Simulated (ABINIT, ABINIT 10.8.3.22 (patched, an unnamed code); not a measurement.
# A GW chain in ABINIT: AlAs (F-43m)

Wanted: ground state, empty states, screening and self-energy for AlAs (F-43m).

Method: LDA and many-body steps on it, plane waves, in ABINIT 10.8.3.22 (patched build).

**Experimental background.**

- Gap 3.018 eV: lowest direct gap at Gamma; earlier measurement quoted from literature, technique not stated; 300 K; bulk crystal (pure AlAs, literature value used as model input) (quoted in “Simultaneous Measurement of Mid-Infrared Refractive Indices in Thin-Film Heterostructures: Methodology and Results for GaAs/AlGaAs”, 2023, arxiv:2301.08293).

### Step 1. Starting point

It takes space group F-43m (No. 216, cubic). Conventional cell: a = 5.661 Å, b = 5.661 Å, c = 5.661 Å, α = 90.00°, β = 90.00°, γ = 90.00°. Nearest to Al lie 4 As at 2.45 Å. As has 4 Al at 2.45 Å nearest. Farther neighbours are not listed.

The cell and positions come from the Crystallography Open Database and are kept as given unless a step says otherwise.

### Step 2. Ground state

This step: ABINIT 10.8.3.22 (patched build); DFT, LDA, plane waves, norm-conserving pseudopotentials.

The ground-state density comes first.

run.abi

```
acell 3*1.0 Angstrom
rprim 
  0.000000000000 2.830400000000 2.830400000000
  2.830400000000 0.000000000000 2.830400000000
  2.830400000000 2.830400000000 -0.000000000000
ntypat 2
znucl 13 33
natom 2
typat 1 2
xred 
  0.000000000000 0.000000000000 0.000000000000
  0.250000000000 0.250000000000 0.250000000000
pp_dirpath "pseudos"
pseudos "Al.upf, As.upf"
ecut 34
ngkpt 6 6 6
nshiftk 1
shiftk 0 0 0
kptopt 1
chksymbreak 0
nband 14
occopt 1
tolvrs 1e-10
nstep 60
prtwf 0
optforces 0
optstress 0
indata_prefix "in"
outdata_prefix "out"
tmpdata_prefix "tmp"
```

Launch:

```console
> abinit run.abi > log
```

Numbers of over 12 decimals in the logs are rounded to 6 here.

What it wrote:

```text
.Version 10.8.3.22 of ABINIT. v10.8.2 released Aug 2026.

 Symmetries : space group F-4 3 m (#216); Bravais cF (face-center cubic)
================================================================================
 Values of the parameters that define the memory need of the present run
     intxc =       0    ionmov =       0      iscf =       7    lmnmax =       6
     lnmax =       6     mgfft =      40  mpssoang =       3    mqgrid =    3001
     natom =       2  nloc_mem =       1    nspden =       1   nspinor =       1
    nsppol =       1      nsym =      24    n1xccc =    2501    ntypat =       2
    occopt =       1   xclevel =       1
-    mband =          14        mffmem =           1         mkmem =          16
       mpw =        2909          nfft =       64000          nkpt =          16
================================================================================
  Rough estimation (10% accuracy) of disk space for files :
================================================================================

--------------------------------------------------------------------------------
------------- Echo of variables that govern the present computation ------------
--------------------------------------------------------------------------------
 -outvars: echo values of preprocessed input variables --------
            acell      1.8897261259E+00  1.8897261259E+00  1.8897261259E+00 Bohr

      chksymbreak           0
             ecut      3.40000000E+01 Hartree
-          fftalg         112

              ixc       -1012
              kpt      0.00000000E+00  0.00000000E+00  0.00000000E+00
                       1.66666667E-01  0.00000000E+00  0.00000000E+00
                       3.33333333E-01  0.00000000E+00  0.00000000E+00
                       5.00000000E-01  0.00000000E+00  0.00000000E+00
                       1.66666667E-01  1.66666667E-01  0.00000000E+00
                       3.33333333E-01  1.66666667E-01  0.00000000E+00
                       5.00000000E-01  1.66666667E-01  0.00000000E+00
                      -3.33333333E-01  1.66666667E-01  0.00000000E+00
                      -1.66666667E-01  1.66666667E-01  0.00000000E+00
   [... 5 further rows ...]
                      -3.33333333E-01  3.33333333E-01  1.66666667E-01
                      -3.33333333E-01  5.00000000E-01  1.66666667E-01
         kptrlatt        6    0    0      0    6    0      0    0    6
          kptrlen      4.53850618E+01
P           mkmem          16
            natom           2
            nband          14
            ngfft          40      40      40
             nkpt          16
            nstep          60
             nsym          24
           ntypat           2
              occ      2.000000  2.000000  2.000000  2.000000  2.000000  2.000000
                       2.000000  2.000000  2.000000  0.000000  0.000000  0.000000
                       0.000000  0.000000
        optforces           0
        optstress           0
            prtwf           0
            rprim      0.0000000000E+00  2.8304000000E+00  2.8304000000E+00
[...]
spgroup         216

           tolvrs      1.00000000E-10

             xred      0.0000000000E+00  0.0000000000E+00  0.0000000000E+00
[...]
znucl       13.00000   33.00000

================================================================================

 chkinp: Checking input parameters for consistency.

================================================================================
== DATASET  1 ==================================================================
-   mpi_nproc: 1, omp_nthreads: -1 (-1 if OMP is not activated)

--- !DatasetInfo
iteration_state: {dtset: 1, }
dimensions: {natom: 2, nkpt: 16, mband: 14, nsppol: 1, nspinor: 1, nspden: 1, mpw: 2909, }
cutoff_energies: {ecut:  34.0, pawecutdg:  -1.0, }
electrons: {nelect:   1.80000000E+01, charge:   0.00000000E+00, occopt:   1.00000000E+00, tsmear:   1.00000000E-02, }

 Real(R)+Recip(G) space primitive vectors, cartesian coordinates (Bohr,Bohr^-1):
 R(1)=  0.0000000  5.3486808  5.3486808  G(1)= -0.0934810  0.0934810  0.0934810
 R(2)=  5.3486808  0.0000000  5.3486808  G(2)=  0.0934810 -0.0934810  0.0934810
 R(3)=  5.3486808  5.3486808  0.0000000  G(3)=  0.0934810  0.0934810 -0.0934810
 Unit cell volume ucvol=  3.0603426E+02 bohr^3
 Angles (23,13,12)=  6.00000000E+01  6.00000000E+01  6.00000000E+01 degrees

 getcut: wavevector=  0.0000  0.0000  0.0000  ngfft=  40  40  40
         ecut(hartree)=     34.000   => boxcut(ratio)=   2.01462

--- Pseudopotential description ------------------------------------------------
- Al Generated using ONCVPSP code by D. R. Hamann
- 13.00000   3.00000  180309                  znucl, zion, pspdat
12 -1012 2 -1 1854                            pspcod,pspxc,lmax,lloc,mmax
     nproj     2     2     2
  pspatm : epsatm=    0.57439143
         --- l  ekb(1:nproj) -->
[...]
pspatm: atomic psp has been read  and splines computed

- As Generated using ONCVPSP code by D. R. Hamann
- 33.00000  15.00000  180309                  znucl, zion, pspdat
12 -1012 2 -1 1326                            pspcod,pspxc,lmax,lloc,mmax
     nproj     2     2     2
  pspatm : epsatm=   28.05037194
         --- l  ekb(1:nproj) -->
[...]
2   -9.901684   -4.018623
 pspatm: atomic psp has been read  and splines computed

   5.15245741E+02                                ecore*ucvol(ha*bohr**3)
--------------------------------------------------------------------------------

_setup2: Arith. and geom. avg. npw (full set) are    2900.005    2899.988

================================================================================

--- !BeginCycle
iteration_state: {dtset: 1, }
solver: {iscf: 7, nstep: 60, nline: 4, wfoptalg: 0, }
tolerances: {tolvrs: 1.00E-10, }

     iter   Etot(hartree)      deltaE(h)  residm     vres2
 ETOT  1  -107.46170568116    -1.075E+02 1.423E+00 2.177E+01
 ETOT  2  -108.35627685261    -8.946E-01 5.245E-02 3.720E+01
 ETOT  3  -108.36269989926    -6.423E-03 8.683E-03 6.991E+00
 ETOT  4  -108.36414795228    -1.448E-03 4.280E-03 2.029E-02
 ETOT  5  -108.36415183941    -3.887E-06 3.374E-03 2.601E-03
 ETOT  6  -108.36415220582    -3.664E-07 1.154E-03 6.093E-04
 ETOT  7  -108.36415231861    -1.128E-07 1.252E-03 8.411E-06
 ETOT  8  -108.36415232017    -1.559E-09 2.823E-04 3.489E-08
 ETOT  9  -108.36415232018    -1.316E-11 2.588E-04 1.782E-10
 ETOT 10  -108.36415232018     1.990E-12 5.482E-05 4.197E-13

 At SCF step   10       vres2   =  4.20E-13 < tolvrs=  1.00E-10 =>converged.

--- !ResultsGS
iteration_state: {dtset: 1, }
comment   : Summary of ground state results
lattice_vectors:
- [  0.0000000,   5.3486808,   5.3486808, ]
- [  5.3486808,   0.0000000,   5.3486808, ]
- [  5.3486808,   5.3486808,  -0.0000000, ]
lattice_lengths: [   7.56418,    7.56418,    7.56418, ]
lattice_angles: [ 60.000,  60.000,  60.000, ] # degrees, (23, 13, 12)
lattice_volume:   3.0603426E+02
convergence: {deltae:  1.990E-12, res2:  4.197E-13, residm:  5.482E-05, diffor:  0.000E+00, }
etotal    :  -1.08364152E+02
entropy   :   0.00000000E+00
fermie    :   1.36295806E-01
cartesian_stress_tensor: null
pressure_GPa: null
xred      :
- [  0.0000E+00,   0.0000E+00,   0.0000E+00, Al]
- [  2.5000E-01,   2.5000E-01,   2.5000E-01, As]
cartesian_forces: null
force_length_stats: {min: null, max: null, mean: null, }

 Integrated electronic density in atomic spheres:
 ------------------------------------------------
 Atom  Sphere_radius  Integrated_density
    1        2.00000          0.89766213
    2        2.00000         12.43672547
================================================================================

 ----iterations are completed or convergence reached----

 Mean square residual over all n,k,spin=   37.836E-08; max=  54.819E-06
 reduced coordinates (array xred) for    2 atoms
       0.000000000000      0.000000000000      0.000000000000
       0.250000000000      0.250000000000      0.250000000000
 rms dE/dt=  0.0000E+00; max dE/dt=  0.0000E+00; dE/dt below (all hartree)
    1       0.000000000000      0.000000000000      0.000000000000
    2       0.000000000000      0.000000000000      0.000000000000

 cartesian coordinates (angstrom) at end:
    1      0.000000     0.000000     0.000000
    2      1.415200     1.415200     1.415200
 length scales=  1.889726125908  1.889726125908  1.889726125908 bohr
              =  1.000000000000  1.000000000000  1.000000000000 angstroms
 prteigrs : about to open file out_EIG
 Fermi (or HOMO) energy (hartree) =   0.13630   Average Vxc (hartree)=  -0.35131
 Eigenvalues (hartree) for nkpt=  16  k points:
 kpt#   1, nband= 14, wtk=  0.00463, kpt=  0.0000  0.0000  0.0000 (reduced coord)
  -1.13540   -1.13540   -1.13540   -1.13497   -1.13497   -0.30167    0.13630    0.13630
   0.13630    0.20372    0.29299    0.29299    0.29299    0.45382
 prteigrs : prtvol=0 or 1, do not print more k-points.

--- !EnergyTerms
iteration_state     : {dtset: 1, }
comment             : Components of total free energy in Hartree
kinetic             :  7.68045995159481E+01
hartree             :  3.74650109435326E+01
xc                  : -2.44878598187594E+01
Ewald energy        : -5.35193629854688E+01
psp_core            :  1.68362112340725E+00
local_psp           : -9.59838251924779E+01
non_local_psp       : -5.03263359063583E+01
total_energy        : -1.08364152320176E+02
total_energy_eV     : -2.94873880400264E+03
band_energy         : -1.16408671593745E+01

== END DATASET(S) ==============================================================
================================================================================

 -outvars: echo values of variables after computation  --------
           etotal     -1.0836415232E+02
            nband          14
             nkpt          16
          spgroup         216
 [... the other variables as echoed above ...]

 Calculation completed.
```

Wall time 15 s (1 MPI rank of Arm Neoverse V2, shared host); peak memory 0.07 GiB.

Numbers from this step:

```yaml
total_energy: -2948.7388 eV
gap: 1.351 eV
k_of_the_valence_top: 0, 0, 0
k_of_the_conduction_bottom: 0.5, 0.5, 0
least_direct_gap: 1.835 eV
```

The gap is indirect, with the least direct gap 0.48 eV higher.

(Continued in part 2 of 3.)

[Paths, hosts, dates, memory and timing lines, banners, echoed tables and standing remarks are left out of the program output.]

[Logs are printed without paths, hosts, clocks, repeated set-up lines and the standing remarks that a program may print on its own settings, such as how far it seeks lower states.]

[Runs of the session that timed out or met a known fault of the program may be left out.]

[Hosts, paths, dates, database ids (printed as entryN), source tags and the programs' standing remarks are cut or masked in the printed files.]

[G0W0 gaps are taken among the corrected bands and points alone; a level outside them can change the order at an edge.]

[Where the unnamed code stands beside ABINIT at settings called matched, ABINIT's density can come from a denser mesh and the files from another edition; pairs whose starting gaps differed by over 0.03 eV were left out, so agreement reads better than it is.]
